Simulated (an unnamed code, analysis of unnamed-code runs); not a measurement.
# V_Rb under the (110) surface of RbIO3: energy against depth, part 2 of 3

How does the energy of V_Rb change with depth under the (110) face of RbIO3? Model: a cell of 40 host atoms with 1 Rb taken out, a symmetric slab with vacuum.

unnamed code; plane-wave PAW DFT, PBE; a slab with vacuum, neutral defects.

So far. Step 2 (The clean slab): On a dense mesh the slab's energy differs by under 1 meV an atom, so the sampling is kept; the layers are compared at one sampling, where most of this error should cancel, which was not tested. Step 3 (Does the supercell reconstruct?): Atoms end at most 0.01 Å from the small cell's positions, so the small cell's structure is at least a local minimum.

## Step 4: The defect, layer by layer

Level of this step: plane-wave PAW DFT, PBE, periodic cell with vacuum; relaxation of a neutral defect in a slab (unnamed code).

Each layer's defect is relaxed from random displacements. Layer 1 is shown in full.

layer1_M1.relax/input.yaml reads:

```yaml
crystal:
  lattice:
    - [15.629556, 0.0, 0.0]
    - [-10.402462, 3.705155, 0.0]
    - [0.0, 0.0, 25.0]
  atoms:
    - { symbol: Rb, position: [0.28056806, 0.04019381, 0.43733096] }
    - { symbol: Rb, position: [0.26902447, 0.52766592, 0.30158646] }
    - { symbol: Rb, position: [0.28013801, 0.53978053, 0.56270506] }
    - { symbol: I, position: [0.0085731, 0.01021188, 0.43105635] }
    - { symbol: I, position: [-0.01787052, 0.48110063, 0.30261688] }
    - { symbol: I, position: [-0.01854988, -0.01953209, 0.69749233] }
    - { symbol: I, position: [0.00828956, 0.50999568, 0.5690307] }
    - { symbol: O, position: [0.34810035, 0.64772619, 0.43236283] }
    - { symbol: O, position: [0.34377928, 0.14297694, 0.30069976] }
    - { symbol: O, position: [0.26314424, 0.27256311, 0.25989398] }
    - { symbol: O, position: [0.36988863, 0.88846146, 0.36963428] }
    - { symbol: O, position: [0.37680481, 0.39371044, 0.36843943] }
    - { symbol: O, position: [0.32089109, 0.83939564, 0.48220273] }
    - { symbol: O, position: [0.3430886, 0.64235909, 0.69929638] }
    - { symbol: O, position: [0.34794146, 0.14760541, 0.56754216] }
    - { symbol: O, position: [0.32101608, 0.33980605, 0.51782558] }
    - { symbol: O, position: [0.37655716, 0.89377095, 0.63162038] }
    - { symbol: O, position: [0.36918184, 0.38744438, 0.63039487] }
    - { symbol: O, position: [0.26232246, 0.77171552, 0.7401534] }
    - { symbol: Rb, position: [0.78060872, 0.04013914, 0.43691117] }
    - { symbol: Rb, position: [0.76958072, 0.52830307, 0.3017367] }
    - { symbol: Rb, position: [0.7687998, 0.02755348, 0.69826344] }
    - { symbol: Rb, position: [0.78044597, 0.54000512, 0.56309613] }
    - { symbol: I, position: [0.50859381, 0.01011495, 0.4309941] }
    - { symbol: I, position: [0.4820471, 0.48071998, 0.30251991] }
    - { symbol: I, position: [0.48140595, -0.01983554, 0.69754964] }
    - { symbol: I, position: [0.50834954, 0.50988842, 0.56904785] }
    - { symbol: O, position: [0.84621354, 0.64582746, 0.43267207] }
    - { symbol: O, position: [0.84229002, 0.14152985, 0.30147676] }
    - { symbol: O, position: [0.76295684, 0.27225203, 0.25992606] }
    - { symbol: O, position: [0.87020037, 0.88905331, 0.36967077] }
    - { symbol: O, position: [0.87882279, 0.39799081, 0.36845738] }
    - { symbol: O, position: [0.82239713, 0.84236455, 0.48225379] }
    - { symbol: O, position: [0.84164987, 0.64094952, 0.69875099] }
    - { symbol: O, position: [0.84589367, 0.14555981, 0.56757582] }
    - { symbol: O, position: [0.82197561, 0.34174961, 0.51779098] }
    - { symbol: O, position: [0.87818436, 0.89720585, 0.63161739] }
    - { symbol: O, position: [0.87010486, 0.38936209, 0.63037672] }
    - { symbol: O, position: [0.76231354, 0.77180184, 0.74013831] }
basis:
  ecutwfc: 420
  xc_grid: 2
hamiltonian:
  xc: pbe
kpoints:
  mp_grid: { grid: [2, 3, 1] }
magnetization:
  spin_polarized: true
  initial_magnetization: 1
  spin_locking: { lock_magnetization: hard }
scf:
  occupations: { method: fermi_dirac, width: 0.01 }
  max_iter: 100
output:
  forces: true
relax:
  f_tol: 0.03
  max_steps: 90
  random_displacement: { amplitude: 0.05, seed: 2489 }
```

Launch:

```bash
$ dft run input.yaml --threads 4 --pin off --max-ram 6594MiB --backend cpu --events-out ev --progress --plain --runs-dir out
```

Numbers of over 12 decimals in the logs are rounded to 6 here.

The log of the run:

```text
[...]
Crystal: 39 atoms, lattice volume = 1447.748 Å³
Basis set: ecut = 420 eV, 28349 PW (Γ), FFT grids on a1+a2, a1+2a2, a3, exchange–correlation on 90×128×360 points (8 copies of the dense FFT grid, shifted against one another)
Bands: 211, of which v1, the nominal top of the filled ones, is band 172 counted from 1 (171 counted from 0)
Symmetry: 1 space group operations
k-points: 4 of 6 (time reversal used)
[...]
Starting moments: Σ|m| = 1 μB on 39 of 39 sites
[...]
SCF iter   1: F=—  HF=-96615.906285 eV  |F-HF|=—  |Δ(HF+E_count)|=         —  Δρ=5.18e-2 (↑5.18e-2 ↓5.17e-2)  dr2=1.89e2  dr2_m=3.10e-2  M=1.000 μB ∫|m|=1.062 μB  β_m=0.30  ethr=3.10e-3  ⟨swp⟩=6.0  Hψ=6895  notcnv=0  defer=148
[...]
spin=Collinear: Resta preconditioning applied to the charge; magnetization (m = ρ↑ − ρ↓) channel mixes plain (no charge-response kernel on spin).
SCF iter   2: F=—  HF=-96568.731311 eV  |F-HF|=—  |Δ(HF+E_count)|=    4.72e1  Δρ=1.71e-2 (↑1.63e-2 ↓1.71e-2)  dr2=1.84e1  dr2_m=1.25e-1  M=1.000 μB ∫|m|=1.078 μB  β_m=0.35  ethr=3.10e-3  ⟨swp⟩=4.0  Hψ=3459  notcnv=0  defer=262
[...]
SCF iter  19: F=-96563.931562 eV  HF=-96563.931562 eV  |F-HF|=2.47e-7  |Δ(HF+E_count)|=   1.19e-7  Δρ=3.12e-6 (↑2.93e-6 ↓3.12e-6)  dr2=3.73e-7  dr2_m=3.32e-8  M=1.000 μB ∫|m|=1.099 μB  ethr=3.59e-10  ⟨swp⟩=2.0  Hψ=3056  notcnv=0
SCF 1 converged in 19 iterations: F = -96563.931562 eV  dr2 = 3.73e-7
[...]
relax step   1: F+E_penalty+E_count = -96563.93156167 eV  Δ(F+E_penalty+E_count) = +0.000e0 eV  max|allowed force component| = 2.533e0 eV/Å  Δτ_max = 0.0000 Å  (19 SCF iters, dr2 threshold 2.25e-5 eV, accepted)
[...]
relax step   2: F+E_penalty+E_count = -96564.43119775 eV  Δ(F+E_penalty+E_count) = -4.996e-1 eV  max|allowed force component| = 7.187e-1 eV/Å  Δτ_max = 0.1950 Å  (9 SCF iters, dr2 threshold 1.00e-4 eV, accepted)
[...]
relax step   4: F+E_penalty+E_count = -96564.66943691 eV  Δ(F+E_penalty+E_count) = -4.219e-2 eV  max|allowed force component| = 1.025e-1 eV/Å  Δτ_max = 0.2000 Å  (12 SCF iters, dr2 threshold 6.04e-6 eV, accepted)
[...]
relax step   6: F+E_penalty+E_count = -96564.68084824 eV  Δ(F+E_penalty+E_count) = -1.141e-2 eV  max|allowed force component| = 7.553e-2 eV/Å  Δτ_max = 0.0805 Å  (14 SCF iters, accepted)
[...]
relax step   8: F+E_penalty+E_count = -96564.68198355 eV  Δ(F+E_penalty+E_count) = -5.153e-4 eV  max|allowed force component| = 9.579e-3 eV/Å  Δτ_max = 0.0165 Å  (12 SCF iters, accepted)
SCF converged after 12 iterations
Stability checked in part: among states of this total moment the steps that led to this state did not find it unstable. No probe was made; neither looks for a lower state of another moment (fixed_total_moment; see scf.lower_state_search)
Magnetization: 1.0000 μB (172.0000 up, 171.0000 down)
Absolute magnetization: 1.0944 μB (∫|ρ↑−ρ↓|, with the PAW one-centre terms)
[...]
Per-site moments (μB) at R_I (Å): [(5.71906750685844e-5, 1.233071), (0.000306735, 1.206730), (0.000283862, 1.218689), [... 36 left out ...]
Free energy (F): -96564.681984 eV
[...]
Internal energy: -96564.681254 eV  (E = F + TS)
E sigma→0 (E₀):  -96564.681619 eV
Entropy (-TS):   -0.000729 eV (-0.019 meV/atom)
Fermi energy:    -0.752365 (↑ 0.863280, ↓ -0.826811) eV
[...]
--- Forces (eV/Å), atoms counted from 1 ---
  atom   1  Rb     0.00014063    -0.00041345    -0.00016254
  atom   2  Rb    -0.00149068     0.00021773     0.00080369
  atom   3  Rb    -0.00751275    -0.00957922    -0.00006200
  atom   4  I     -0.00736951    -0.00562074     0.00716626
  atom   5  I      0.00008514    -0.00466430     0.00743839
  atom   6  I      0.00282825     0.00386397     0.00008247
  atom   7  I     -0.00161870     0.00276710     0.00232155
  atom   8  O     -0.00022274     0.00194537     0.00020370
  atom   9  O     -0.00026821    -0.00056840    -0.00117744
  atom  10  O     -0.00264681    -0.00057964    -0.00229625
  atom  11  O      0.00051527     0.00057581    -0.00193522
  atom  12  O      0.00122916     0.00202492    -0.00573261
  atom  13  O      0.00117039     0.00320217    -0.00028628
  atom  14  O      0.00194342     0.00060771    -0.00014787
[...]
atom  35  O      0.00145455     0.00218329    -0.00079590
  atom  36  O      0.00247820     0.00198346    -0.00082934
  atom  37  O     -0.00062221    -0.00123129     0.00104908
  atom  38  O      0.00224866     0.00285195    -0.00128795
  atom  39  O     -0.00305475    -0.00103558    -0.00154992
  max |Σ_I F_I| component: 7.73e-6 eV/Å
--- Relaxed structure (8 steps of the walk, 7 accepted, 0 SCFs on fresh bases) ---
  F+E_penalty+E_count = -96564.68198355 eV   max|allowed force component| = 9.579e-3 eV/Å
  atoms:
    - { symbol: Rb, position: [0.293758, 0.054979, 0.439081] }
    - { symbol: Rb, position: [0.287766, 0.550018, 0.302421] }
    - { symbol: Rb, position: [0.283821, 0.542304, 0.564417] }
    - { symbol: I, position: [0.023071, 0.025986, 0.431748] }
    - { symbol: I, position: [-0.000385, 0.501508, 0.303833] }
    - { symbol: I, position: [-0.056750, -0.068945, 0.695321] }
    - { symbol: I, position: [-0.000977, 0.495533, 0.569766] }
    - { symbol: O, position: [0.361417, 0.663715, 0.433740] }
    - { symbol: O, position: [0.361066, 0.163650, 0.302270] }
    - { symbol: O, position: [0.281553, 0.294152, 0.260805] }
    - { symbol: O, position: [0.385857, 0.907656, 0.370926] }
    - { symbol: O, position: [0.393609, 0.415597, 0.369445] }
    - { symbol: O, position: [0.344095, 0.869322, 0.483837] }
    - { symbol: O, position: [0.333706, 0.634202, 0.702676] }
    - { symbol: O, position: [0.338957, 0.138878, 0.565477] }
    - { symbol: O, position: [0.342351, 0.366144, 0.511945] }
    - { symbol: O, position: [0.336493, 0.838179, 0.630565] }
    - { symbol: O, position: [0.347090, 0.374492, 0.624397] }
    - { symbol: O, position: [0.218436, 0.715022, 0.741013] }
    - { symbol: Rb, position: [0.797447, 0.059183, 0.438374] }
    - { symbol: Rb, position: [0.786538, 0.548388, 0.302521] }
    - { symbol: Rb, position: [0.727545, -0.023715, 0.706435] }
    - { symbol: Rb, position: [0.772509, 0.525592, 0.567661] }
    - { symbol: I, position: [0.525215, 0.029775, 0.432273] }
    - { symbol: I, position: [0.499281, 0.501400, 0.303908] }
    - { symbol: I, position: [0.444736, -0.059276, 0.698348] }
    - { symbol: I, position: [0.501942, 0.503459, 0.568741] }
    - { symbol: O, position: [0.864880, 0.666098, 0.430959] }
    - { symbol: O, position: [0.863199, 0.165888, 0.301081] }
[...]
- { symbol: O, position: [0.857882, 0.155923, 0.560085] }
    - { symbol: O, position: [0.843738, 0.368936, 0.513746] }
    - { symbol: O, position: [0.855601, 0.883465, 0.630673] }
    - { symbol: O, position: [0.809139, 0.297799, 0.625442] }
    - { symbol: O, position: [0.755336, 0.765169, 0.742921] }
```

Elapsed: 13 min, on 4 threads of Arm Neoverse V1, shared host; peak memory 5.6 GiB; 51 min of CPU time.

Relaxation path:

```
step  energy less that of the first step (eV)  largest force component (eV/Å)
   1                                   0.0000                          2.5328
   2                                  -0.4996                          0.7187
   3                                  -0.6957                          0.2740
   4                                  -0.7379                          0.1025
   5                                  -0.7352                          0.1110
   6                                  -0.7493                          0.0755
   7                                  -0.7499                          0.0363
   8                                  -0.7504                          0.0096
```

Relaxation step 5 was tried and not accepted.

The atoms that moved most (Å, from the sites as typed, ahead of the random displacement, the mean shift of all atoms taken out):

```csv
atom,dx,dy,dz,length
O38,-0.005,-0.336,-0.123,0.358
O34,-0.143,-0.215,-0.179,0.314
Rb22,-0.117,-0.187,0.204,0.300
O18,-0.216,-0.045,-0.150,0.266
O19,-0.101,-0.207,0.022,0.231
O37,-0.215,-0.048,-0.024,0.222
I26,-0.168,-0.143,0.020,0.222
O17,-0.053,-0.203,-0.026,0.211
```

The relaxed structure:

```xyz
39
Lattice="15.6296 0.0000 0.0000 -10.4025 3.7052 0.0000 0.0000 0.0000 25.0000" Properties=species:S:1:pos:R:3
Rb    4.0194    0.2037   10.9770
Rb   -1.2239    2.0379    7.5605
Rb   -1.2053    2.0093   14.1104
I     0.0903    0.0963   10.7937
I    -5.2229    1.8582    7.5958
I    -0.1698   -0.2555   17.3830
I    -5.1700    1.8360   14.2441
O    -1.2555    2.4592   10.8435
O     3.9409    0.6063    7.5567
O     1.3406    1.0899    6.5201
O    -3.4111    3.3630    9.2731
O     1.8287    1.5399    9.2361
O    -3.6650    3.2210   12.0959
O    -1.3816    2.3498   17.5669
O     3.8531    0.5146   14.1369
O     1.5420    1.3566   12.7986
O    -3.4599    3.1056   15.7641
O     1.5292    1.3875   15.6099
O    -4.0239    2.6493   18.5253
Rb   11.8481    0.2193   10.9593
Rb    6.5887    2.0319    7.5630
Rb   11.6179   -0.0879   17.6609
Rb    6.6065    1.9474   14.1915
I     7.8992    0.1103   10.8068
I     2.5877    1.8578    7.5977
I     7.5677   -0.2196   17.4587
I     2.6079    1.8654   14.2185
O     6.5886    2.4680   10.7740
O    11.7658    0.6146    7.5270
O     9.1536    1.0969    6.5205
O     4.3918    3.3748    9.2629
O     9.6653    1.5144    9.2373
O     4.1874    3.1477   12.0832
O     6.3487    2.1568   17.2899
O    11.7863    0.5777   14.0021
O     9.3494    1.3670   12.8437
O     4.1824    3.2734   15.7668
O     9.5486    1.1034   15.6360
O     3.8459    2.8351   18.5730
```

The atoms nearest to the centre after the run:

| atom | distance (Å) |
| --- | --- |
| O19 | 2.923 |
| O39 | 2.952 |
| O34 | 3.193 |
| O18 | 3.283 |
| O38 | 3.288 |
| O15 | 3.353 |
| I6 | 3.541 |
| O17 | 3.544 |

All relaxations:

```csv
layer,depth (Å),moment (μB),outcome,structures computed,largest displacement from the input (Å),time
1,1.04,1,converged,8,0.36,13 min
2,4.44,1,converged,8,0.29,14 min
```

The relaxation ends 19 meV an atom lower than the displaced start, with a largest force component of 0.0096 eV/Å.

(Continued in part 3 of 3.)

[Logs are printed without paths, hosts, clocks, repeated set-up lines and the standing remarks that a program may print on its own settings, such as how far it seeks lower states.]

[Hosts, paths, dates, database ids (printed as entryN), source tags and the programs' standing remarks are cut or masked in the printed files.]

[Maps of the electrostatic potential energy from the unnamed code leave out the sawtooth potential of an applied field or a dipole correction, so their vacuum need not be flat.]
